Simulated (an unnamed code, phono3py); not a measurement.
Records of electronic-structure calculations.

```
Heat carried by phonons in SiC (Moissanite 3C, F-43m)
1.0
     0.00000    2.16448    2.16448
     2.16448    0.00000    2.16448
     2.16448    2.16448    0.00000
Si C
1 1
Direct
  0.00000 0.00000 0.00000
  0.25000 0.25000 0.25000
# method: DFT LDA, scalar-relativistic, plane waves, PAW
# program: unnamed code
# settings of one run: cutoff 420 eV, 12×12×12 k-mesh, fixed occupations, third order supercell 3×3×3, pair cutoff 3.211 Å, distances inside cutoff 2, atoms in the supercell 54, q-mesh of the transport sums 25×25×25, isotopes natural, dipole term asked on, 6×6×6 q-mesh
# cost: 5 runs, 31 min in all on 16 threads of Arm Neoverse V2, shared host (the runs of this entry)
# notes: The program’s warnings: phonon interpolation lacks quadrupole term, rigid motions undeclared and third order batch solves more supercells. The first rung (54 atoms, cutoff 2.02 Å) gave 899 W/(m K) by relaxation time for 0.15 times the cost of the last; short cutoffs miss scattering channels and can err either way, and the meshes changed too. A measured thermal conductivity near room temperature is 360 W/m/K (arXiv:1611.05714); the calculated 490 W/m/K differs by +36 %. Four-phonon, defect and boundary scattering, which are left out, would lower the calculated value; thermal expansion is left out too. [rest of the remark cut]
# highest frequency: 973.2 cm⁻¹
# Debye temperature from the second moment: 1189 K
# κ at 300 K (relaxation time): 518.4 W/m/K
# mean free path at half of κ: 824 nm
# share of κ above the three lowest branches: 0.001
```

[Logs are printed without paths, hosts, clocks, repeated set-up lines and the standing remarks that a program may print on its own settings, such as how far it seeks lower states.]

[Hosts, paths, dates, database ids (printed as entryN), source tags and the programs' standing remarks are cut or masked in the printed files.]

[A step with changed settings may run another functional than the one named; its input shows which.]
